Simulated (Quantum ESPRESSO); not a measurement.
System: GaSb, space group F-43m.

```
CELL_PARAMETERS angstrom
-3.02365 0.00000 3.02365
0.00000 3.02365 3.02365
-3.02365 3.02365 0.00000
ATOMIC_POSITIONS crystal
Ga 0.00000 0.00000 0.00000
Sb 0.25000 0.25000 0.25000
```

Computed with Quantum ESPRESSO 7.5: DFT LDA, scalar-relativistic, plane waves, GBRV ultrasoft pseudopotentials. Run with cutoff 50 Ry, 8×8×8 k-mesh, fixed occupations, response threshold 1.00e-18, field response on, q point (0, 0, 0).

The database entry behind the starting cell differs from later determinations by our own check (about 0.4 % long), so it need not match the best structure at ambient conditions.

Q: Predict the Born charge (rows field, columns displacement), before the sum rule.

Neutrality makes the Born charges add up to zero, which they do to 0.01 e. The most electronegative element, Sb, alone carries negative charge. Mean Born charge (rows field, columns displacement), before the sum rule: Ga1 1.67, Sb2 -1.68 e.

Born charge (rows field, columns displacement), before the sum rule (e), principal values of the symmetric part by kind of site:

```
atom  atoms with these values    low  middle   high   mean
 Ga1                        1   1.67    1.67   1.67   1.67
 Sb2                        1  -1.68   -1.68  -1.68  -1.68
```

In full for Ga1:

```
1.67 0.00 0.00
0.00 1.67 0.00
0.00 0.00 1.67
```

Wall times in the study that this comes from, which may hold more runs than are used here (LDA, GaSb, 2 atoms, k-mesh 8×8×8, cutoff 50 Ry), all on 4 MPI ranks of Arm Neoverse V2, shared host:

| program | run | wall time |
| --- | --- | --- |
| Quantum ESPRESSO's pw.x | SCF | 24 s |
| Quantum ESPRESSO's ph.x | phonons by linear response | 8.4 min |

Each time is that of one step. Some steps read the files of earlier runs, which need not all be listed here.

[Host names and launcher messages were left out of these logs when they were recorded.]

[Logs are printed without paths, hosts, clocks, repeated set-up lines and the standing remarks that a program may print on its own settings, such as how far it seeks lower states.]

[Hosts, paths, dates, database ids (printed as entryN), source tags and the programs' standing remarks are cut or masked in the printed files.]
